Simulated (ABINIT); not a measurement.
# Beyond one shot: P2Ru (Pnnm)

Aim: iterate the self-energy on P2Ru (Pnnm) and follow the gap from cycle to cycle.

Calculated with ABINIT 10.8.3; LDA and many-body steps on it, plane waves.

### Step 1. Starting point

Symmetry: Pnnm, No. 58, orthorhombic system. Conventional cell: a = 5.117 Å, b = 5.891 Å, c = 2.871 Å, α = 90.00°, β = 90.00°, γ = 90.00°. Nearest to P lie 1 P at 2.23 Å and 3 Ru at 2.35 to 2.37 Å. Ru has 6 P at 2.35 to 2.37 Å nearest. Farther neighbours are not listed.

The cell and positions come from the Crystallography Open Database and are kept as given unless a step says otherwise.

### Step 2. Empty states on the mesh, 2×2×4 mesh, 99 bands

This step: ABINIT 10.8.3; DFT, LDA, plane waves, norm-conserving pseudopotentials.

The sums over transitions need many empty states on a uniform mesh; this step solves for them.

The input, run.abi:

```
acell 3*1.0 Angstrom
rprim 
  5.116900000000 0.000000000000 0.000000000000
  0.000000000000 5.891500000000 0.000000000000
  0.000000000000 0.000000000000 2.870900000000
ntypat 2
znucl 15 44
natom 6
typat 1 1 1 1 2 2
xred 
  0.161700000000 0.372700000000 0.000000000000
  0.838300000000 0.627300000000 0.000000000000
  0.661700000000 0.127300000000 0.500000000000
  0.338300000000 0.872700000000 0.500000000000
  0.000000000000 -0.000000000000 0.000000000000
  0.500000000000 0.500000000000 0.500000000000
pp_dirpath "pseudos"
pseudos "P.upf, Ru.upf"
ecut 40
ngkpt 2 2 4
nshiftk 1
shiftk 0 0 0
kptopt 1
chksymbreak 0
iscf -2
irdden 1
istwfk *1
nband 99
nbdbuf 8
tolwfr 1e-09
nstep 60
prtvol 0
indata_prefix "in"
outdata_prefix "out"
tmpdata_prefix "tmp"
```

Command:

```
$ OMP_NUM_THREADS=1 mpirun -n 8 abinit run.abi > log
```

Numbers of over 12 decimals in the logs are rounded to 6 here.

Output:

```text
.Version 10.8.3 of ABINIT. v10.8.2 released Aug 2026.

 Symmetries : space group Pn n m (# 58); Bravais oP (primitive ortho.)
[... echo of the input left out ...]
== DATASET  1 ==================================================================
-   mpi_nproc: 8, omp_nthreads: 1 (-1 if OMP is not activated)
-    --> not optimal distribution: autoparal keyword recommended in input file <--

--- !DatasetInfo
iteration_state: {dtset: 1, }
dimensions: {natom: 6, nkpt: 12, mband: 99, nsppol: 1, nspinor: 1, nspden: 1, mpw: 7104, }
cutoff_energies: {ecut:  40.0, pawecutdg:  -1.0, }
[...]
1.55608    1.56667    1.64362    1.66012    1.66836    1.67305    1.68603    1.70360
   1.72691    1.72801    1.74197    1.74361    1.77097    1.79967    1.80150    1.82253
   1.85797    1.85807    1.88857
 prteigrs : prtvol=0 or 1, do not print more k-points.

== END DATASET(S) ==============================================================
================================================================================

 -outvars: echo values of variables after computation  --------
            nband          99
             nkpt          12
          spgroup          58
 [... the other variables as echoed above ...]

 Calculation completed.
```

The job ended after 23 s (8 MPI ranks of AMD EPYC 9R45, shared host; peak memory 0.78 GiB; 3.1 min of CPU time).

Numbers from this step:

```
gap                                                           : 0.4607 eV
k of the valence top                                          : 0, 0.5, 0.5
k of the conduction bottom                                    : 0, 0, 0.25
least direct gap                                              : 1.336 eV
k points computed                                             : 12
lowest point of the top converged band, above the valence top : 36.36 eV
```

On this mesh the gap is 0.461 eV.

The density comes from a self-consistent run that is not shown.

### Step 3. Screening, 2×2×4 mesh, 91 bands, screening to 108.8 eV

The RPA dielectric matrix is built and inverted for each q.

This step: RPA screening on LDA, plane waves, norm-conserving pseudopotentials.

Changes to run.abi since step 2:

```diff
@@ -24,10 +24,11 @@
 chksymbreak 0
-iscf -2
-irdden 1
 istwfk *1
-nband 99
-nbdbuf 8
-tolwfr 1e-09
-nstep 60
-prtvol 0
+occopt 1
+irdwfk 1
+optdriver 3
+nband 91
+ecuteps 4
+inclvkb 2
+awtr 1
+symchi 1
 indata_prefix "in"
```

Output:

```text
.Version 10.8.3 of ABINIT. v10.8.2 released Aug 2026.

 Symmetries : space group Pn n m (# 58); Bravais oP (primitive ortho.)
[... echo of the input left out ...]
== DATASET  1 ==================================================================
-   mpi_nproc: 8, omp_nthreads: 1 (-1 if OMP is not activated)

--- !DatasetInfo
iteration_state: {dtset: 1, }
dimensions: {natom: 6, nkpt: 12, mband: 91, nsppol: 1, nspinor: 1, nspden: 1, mpw: 7104, }
cutoff_energies: {ecut:  40.0, pawecutdg:  -1.0, }
electrons: {nelect:   5.20000000E+01, charge:   0.00000000E+00, occopt:   1.00000000E+00, tsmear:   1.00000000E-02, }

 SCREENING: Calculation of the susceptibility and dielectric matrices

 Based on a program developped by R.W. Godby, V. Olevano, G. Onida, and L. Reining.
 Incorporated in ABINIT by V. Olevano, G.-M. Rignanese, and M. Torrent.
.Using double precision arithmetic ; gwpc =  8

[... cell and pseudopotentials left out ...]
--------------------------------------------------------------------------------

 ==== K-mesh for the wavefunctions ====
 Number of points in the irreducible wedge :    12
[... list of points left out ...]
 Together with  8 symmetry operations and time-reversal symmetry
 yields    16 points in the full Brillouin Zone.

 ==== Q-mesh for the screening function ====
 Number of points in the irreducible wedge :    12
[... list of points left out ...]
 Together with  8 symmetry operations and time-reversal symmetry
 yields    16 points in the full Brillouin Zone.

 setmesh: FFT mesh size selected  =    48x   50x   30
          total number of points  =        72000

 vcoul_init : cutoff-mode = AUXILIARY_FUNCTION
 q-points for optical limit:   1
     1)      0.000010    0.000020    0.000030

- screening: taking advantage of time-reversal symmetry
- Maximum band index for partially occupied states nbvw = 26
- Remaining bands to be divided among processors   nbcw = 65
- Number of bands treated by each node ~8

 Number of electrons calculated from density =   52.0000; Expected =   52.0000
 average of density, n =  0.089034
 r_s =    1.3893
 omega_plasma =   28.7828 [eV]

 calculating chi0 at frequencies [eV] :
  1    0.000000E+00    0.000000E+00
  2    0.000000E+00    2.878283E+01

--------------------------------------------------------------------------------
  q-point number  1        q = ( 0.000000, 0.000000, 0.000000) [r.l.u.]
--------------------------------------------------------------------------------
[... chi0 elements left out ...]
 For q-point:  0.000010 0.000020 0.000030
  dielectric constant =  16.0002
  dielectric constant without local fields =  16.8654

  Average fulfillment of the sum rule on Im[epsilon] for q-point    1 :     53.17  [%]
[... wings left out ...]
  q-point number  2        q = ( 0.500000, 0.000000, 0.000000) [r.l.u.]
--------------------------------------------------------------------------------
[... chi0 elements left out ...]
  Average fulfillment of the sum rule on Im[epsilon] for q-point    2 :     62.50  [%]

 [... 10 further q-points ...]
```

Elapsed: 25 s, on 8 MPI ranks; peak memory 4.7 GiB.

This step gave:

```yaml
eps_infinity_with_local_fields_on_this_mesh_along_the_program_s_q_direction: 16.00
the_same_without_local_fields: 16.87
plasma_frequency: 28.78 eV
plane_waves_in_the_screening_matrix: 211
```

Local fields lower ε∞ by 5 %. On a Γ-centred mesh this coarse the value itself is usually too large, while a short band sum pulls it down.

### Step 4. G0W0

The self-energy is evaluated for the states that the input lists, and the levels follow from it, in one-shot runs by the linearised quasiparticle equation.

This step: G0W0 on LDA, plane waves, norm-conserving pseudopotentials.

Changes to run.abi since step 3:

```diff
@@ -27,8 +27,19 @@
 irdwfk 1
-optdriver 3
+optdriver 4
 nband 91
+gwcalctyp 0
+ecutsigx 40
+symsigma 1
+nkptgw 3
+kptgw 
+  0.0000000000 0.5000000000 0.5000000000
+  0.0000000000 0.0000000000 0.2500000000
+  0.0000000000 0.0000000000 0.0000000000
+bdgw 
+  25 28
+  25 28
+  25 28
 ecuteps 4
-inclvkb 2
-awtr 1
-symchi 1
+irdscr 1
+ppmodel 1
 indata_prefix "in"
```

Output:

```text
.Version 10.8.3 of ABINIT. v10.8.2 released Aug 2026.

 Symmetries : space group Pn n m (# 58); Bravais oP (primitive ortho.)
[... echo of the input left out ...]
== DATASET  1 ==================================================================
-   mpi_nproc: 8, omp_nthreads: 1 (-1 if OMP is not activated)

--- !DatasetInfo
iteration_state: {dtset: 1, }
dimensions: {natom: 6, nkpt: 12, mband: 91, nsppol: 1, nspinor: 1, nspden: 1, mpw: 7104, }
cutoff_energies: {ecut:  40.0, pawecutdg:  -1.0, }
electrons: {nelect:   5.20000000E+01, charge:   0.00000000E+00, occopt:   1.00000000E+00, tsmear:   1.00000000E-02, }

 SIGMA: Calculation of the GW corrections

 Based on a program developped by R.W. Godby, V. Olevano, G. Onida, and L. Reining.
 Incorporated in ABINIT by V. Olevano, G.-M. Rignanese, and M. Torrent.
.Using double precision arithmetic ; gwpc =  8

[... cell and pseudopotentials left out ...]
--------------------------------------------------------------------------------

 ==== K-mesh for the wavefunctions ====
 Number of points in the irreducible wedge :    12
[... list of points left out ...]
 Together with  8 symmetry operations and time-reversal symmetry
 yields    16 points in the full Brillouin Zone.

 ==== Q-mesh for screening function ====
 Number of points in the irreducible wedge :    12
[... list of points left out ...]
 Together with  8 symmetry operations and time-reversal symmetry
 yields    16 points in the full Brillouin Zone.

 vcoul_init : cutoff-mode = AUXILIARY_FUNCTION
 q-points for optical limit:   1
     1)      0.000010    0.000020    0.000030
 setmesh: FFT mesh size selected  =    60x   64x   32
          total number of points  =       122880

 Number of electrons calculated from density =   52.0000; Expected =   52.0000
 average of density, n =  0.089034
 r_s =    1.3893
 omega_plasma =   28.7828 [eV]

 === KS Band Gaps ===
  >>>> For spin  1
   Minimum direct gap =   1.3356 [eV], located at k-point      :   0.0000  0.5000  0.5000
   Fundamental gap    =   0.4606 [eV], Top of valence bands at :   0.0000  0.5000  0.5000
                                       Bottom of conduction at :   0.0000  0.0000  0.2500
 SIGMA fundamental parameters:
 PLASMON POLE MODEL  1
 number of plane-waves for SigmaX                 7043
 number of plane-waves for SigmaC and W            211
 number of plane-waves for wavefunctions          7043
 number of bands                                    91
 number of independent spin polarizations            1
 number of spinorial components                      1
 number of k-points in IBZ                          12
 number of q-points in IBZ                          12
 number of symmetry operations                       8
 number of k-points in BZ                           16
 number of q-points in BZ                           16
 number of frequencies for dSigma/dE                 9
 frequency step for dSigma/dE [eV]                0.25
 number of omega for Sigma on real axis              0
 max omega for Sigma on real axis  [eV]           0.00
 zcut for avoiding poles [eV]                     0.10

 EPSILON^-1 parameters (SCR file):
 dimension of the eps^-1 matrix on file            211
 dimension of the eps^-1 matrix used               211
 number of plane-waves for wavefunctions          7043
 number of bands                                    91
 number of q-points in IBZ                          12
 number of frequencies                               2
 number of real frequencies                          1
 number of imag frequencies                          1

 matrix elements of self-energy operator (all in [eV])

 Perturbative Calculation

--- !SelfEnergy_ee
iteration_state: {dtset: 1, }
kpoint     : [   0.000,    0.500,    0.500, ]
spin       : 1
KS_gap     :    1.336
QP_gap     :    2.432
Delta_QP_KS:    1.097
data: !SigmaeeData |
     Band     E0 <VxcDFT>   SigX SigC(E0)      Z dSigC/dE  Sig(E)    E-E0       E
       25  10.503 -13.257 -15.037   1.965   0.799  -0.252 -13.108   0.148  10.651
       26  10.503 -13.257 -15.037   1.965   0.799  -0.252 -13.108   0.148  10.651
       27  11.838 -19.920 -15.490  -2.827   0.777  -0.288 -18.675   1.245  13.083
       28  11.838 -19.920 -15.490  -2.827   0.777  -0.288 -18.675   1.245  13.083

--- !SelfEnergy_ee
iteration_state: {dtset: 1, }
kpoint     : [   0.000,    0.000,    0.250, ]
spin       : 1
KS_gap     :    1.342
QP_gap     :    2.037
Delta_QP_KS:    0.695
data: !SigmaeeData |
     Band     E0 <VxcDFT>   SigX SigC(E0)      Z dSigC/dE  Sig(E)    E-E0       E
       25   9.444 -16.032 -18.031   2.695   0.788  -0.268 -15.483   0.549   9.993
       26   9.621 -14.832 -17.083   2.676   0.787  -0.270 -14.497   0.336   9.956
[...]
--- !SelfEnergy_ee
iteration_state: {dtset: 1, }
kpoint     : [   0.000,    0.000,    0.000, ]
spin       : 1
KS_gap     :    1.832
QP_gap     :    1.399
Delta_QP_KS:   -0.433
data: !SigmaeeData |
     Band     E0 <VxcDFT>   SigX SigC(E0)      Z dSigC/dE  Sig(E)    E-E0       E
[...]
26  10.237 -20.756 -24.103   4.516   0.770  -0.298 -19.856   0.900  11.137
       27  12.069 -12.398  -8.683  -3.125   0.793  -0.261 -11.930   0.468  12.536
       28  13.580 -12.538  -8.022  -3.870   0.787  -0.271 -12.030   0.508  14.088

== END DATASET(S) ==============================================================
================================================================================

 -outvars: echo values of variables after computation  --------
           etotal      0.0000000000E+00
            nband          91
             nkpt          12
          spgroup          58
 [... the other variables as echoed above ...]

 Calculation completed.
```

Elapsed: 5.2 s, on 8 MPI ranks; peak memory 2.1 GiB; 40 s of CPU time.

This step gave:

| Item | Value |
| --- | --- |
| G0W0 gap on the points computed | 0.8560 eV |
| starting gap on the mesh | 0.4607 eV |
| k of the valence top | 0, 0, 0 |
| k of the conduction bottom | 0, 0, 0.25 |
| Z at the valence top | 0.77 |
| Z at the conduction bottom | 0.782 |
| least direct G0W0 gap on the computed points | 1.399 eV |

The gap on the mesh goes from 0.46 eV to 0.86 eV, a correction of +0.40 eV.

### Step 5. QSGW, cycle 1

This step: QSGW on LDA, plane waves, norm-conserving pseudopotentials.

Changes to run.abi since step 4:

```diff
@@ -29,14 +29,32 @@
 nband 91
-gwcalctyp 0
+gwcalctyp 28
 ecutsigx 40
-symsigma 1
-nkptgw 3
+symsigma 0
+nkptgw 12
 kptgw 
+  0.0000000000 0.0000000000 0.0000000000
+  0.5000000000 0.0000000000 0.0000000000
+  0.0000000000 0.5000000000 0.0000000000
+  0.5000000000 0.5000000000 0.0000000000
+  0.0000000000 0.0000000000 0.2500000000
+  0.5000000000 0.0000000000 0.2500000000
+  0.0000000000 0.5000000000 0.2500000000
+  0.5000000000 0.5000000000 0.2500000000
+  0.0000000000 0.0000000000 0.5000000000
+  0.5000000000 0.0000000000 0.5000000000
   0.0000000000 0.5000000000 0.5000000000
-  0.0000000000 0.0000000000 0.2500000000
-  0.0000000000 0.0000000000 0.0000000000
+  0.5000000000 0.5000000000 0.5000000000
 bdgw 
-  25 28
-  25 28
-  25 28
+  9 34
+  9 34
+  9 34
+  9 34
+  9 34
+  9 34
+  9 34
+  9 34
+  9 34
+  9 34
+  9 34
+  9 34
 ecuteps 4
@@ -44,2 +62,3 @@
 ppmodel 1
+rhoqpmix 0.3
 indata_prefix "in"
```

Output:

```text
.Version 10.8.3 of ABINIT. v10.8.2 released Aug 2026.

 Symmetries : space group Pn n m (# 58); Bravais oP (primitive ortho.)
[... echo of the input left out ...]
== DATASET  1 ==================================================================
-   mpi_nproc: 8, omp_nthreads: 1 (-1 if OMP is not activated)

--- !DatasetInfo
iteration_state: {dtset: 1, }
dimensions: {natom: 6, nkpt: 12, mband: 91, nsppol: 1, nspinor: 1, nspden: 1, mpw: 7104, }
cutoff_energies: {ecut:  40.0, pawecutdg:  -1.0, }
electrons: {nelect:   5.20000000E+01, charge:   0.00000000E+00, occopt:   1.00000000E+00, tsmear:   1.00000000E-02, }

 SIGMA: Calculation of the GW corrections

 Based on a program developped by R.W. Godby, V. Olevano, G. Onida, and L. Reining.
 Incorporated in ABINIT by V. Olevano, G.-M. Rignanese, and M. Torrent.
.Using double precision arithmetic ; gwpc =  8

[... cell and pseudopotentials left out ...]
--------------------------------------------------------------------------------

 ==== K-mesh for the wavefunctions ====
 Number of points in the irreducible wedge :    12
[... list of points left out ...]
 Together with  8 symmetry operations and time-reversal symmetry
 yields    16 points in the full Brillouin Zone.

 ==== Q-mesh for screening function ====
 Number of points in the irreducible wedge :    12
[... list of points left out ...]
 Together with  8 symmetry operations and time-reversal symmetry
 yields    16 points in the full Brillouin Zone.

 vcoul_init : cutoff-mode = AUXILIARY_FUNCTION
 q-points for optical limit:   1
     1)      0.000010    0.000020    0.000030
 setmesh: FFT mesh size selected  =    60x   64x   32
          total number of points  =       122880

 Number of electrons calculated from density =   52.0000; Expected =   52.0000
[...]
spin       : 1
KS_gap     :    1.336
QP_gap     :    2.752
Delta_QP_KS:    1.416
data: !SigmaeeData |
     Band     E_DFT   <VxcDFT>   E(N-1)  <Hhartree>   SigX  SigC[E(N-1)]    Z     dSigC/dE  Sig[E(N)]  DeltaE  E(N)_pert E(N)_diago
[...]
--- !SelfEnergy_ee
iteration_state: {dtset: 1, }
kpoint     : [   0.500,    0.500,    0.500, ]
spin       : 1
KS_gap     :    1.836
QP_gap     :    3.135
Delta_QP_KS:    1.299
data: !SigmaeeData |
     Band     E_DFT   <VxcDFT>   E(N-1)  <Hhartree>   SigX  SigC[E(N-1)]    Z     dSigC/dE  Sig[E(N)]  DeltaE  E(N)_pert E(N)_diago
[...]
33    15.805   -14.304    15.805    30.109    -9.152    -4.025     1.000     0.000   -13.177     1.127    16.932    16.950
       34    15.805   -14.304    15.805    30.109    -9.152    -4.024     1.000     0.000   -13.177     1.128    16.933    16.953

 New Fermi energy :        4.359249E-01 Ha ,    1.186212E+01 eV

 === QP Band Gaps ===
  >>>> For spin  1
   Minimum direct gap =   1.2496 [eV], located at k-point      :   0.0000  0.0000  0.0000
   Fundamental gap    =   0.9067 [eV], Top of valence bands at :   0.0000  0.0000  0.0000
                                       Bottom of conduction at :   0.0000  0.0000  0.2500

 writing QP data on file : out_QPS

 Convergence of QP corrections
 >>>>> For spin  1 <<<<<
.  kptgw no:  1; Maximum DeltaE = (   1.078   0.001) for band index: 21
.  kptgw no:  2; Maximum DeltaE = (   0.439   0.000) for band index: 23
.  kptgw no:  3; Maximum DeltaE = (   0.727  -0.000) for band index: 22
[...]
.  kptgw no: 11; Maximum DeltaE = (   0.891   0.000) for band index: 21
.  kptgw no: 12; Maximum DeltaE = (   0.587  -0.000) for band index: 19

== END DATASET(S) ==============================================================
================================================================================

 -outvars: echo values of variables after computation  --------
           etotal      0.0000000000E+00
            nband          91
             nkpt          12
          spgroup          58
 [... the other variables as echoed above ...]

 Calculation completed.
```

It took 50 s on 8 MPI ranks; peak memory 6.6 GiB; 6.7 min of CPU time.

Numbers from this step:

```yaml
quasiparticle_gap_on_the_mesh: 0.9060 eV
gap_of_the_density_functional_on_the_mesh: 0.4607 eV
k_of_the_valence_top: 0, 0, 0
k_of_the_conduction_bottom: 0, 0, 0.25
z_at_the_valence_top: 1
z_at_the_conduction_bottom: 1
least_direct_quasiparticle_gap_on_the_computed_points: 1.249 eV
```

Against G0W0 in ABINIT (2×2×4 mesh, 91 bands, screening to 108.8 eV, Godby-Needs plasmon pole), the gap moves by +0.050 eV.

(Continued in part 2 of 3.)

[Paths, hosts, dates, memory and timing lines, banners, echoed tables and standing remarks are left out of the program output.]

[Logs are printed without paths, hosts, clocks, repeated set-up lines and the standing remarks that a program may print on its own settings, such as how far it seeks lower states.]

[Runs of the session that timed out or met a known fault of the program may be left out.]

[Hosts, paths, dates, database ids (printed as entryN), source tags and the programs' standing remarks are cut or masked in the printed files.]

[G0W0 gaps are taken among the corrected bands and points alone; a level outside them can change the order at an edge.]

[Where the unnamed code stands beside ABINIT at settings called matched, ABINIT's density can come from a denser mesh and the files from another edition; pairs whose starting gaps differed by over 0.03 eV were left out, so agreement reads better than it is.]
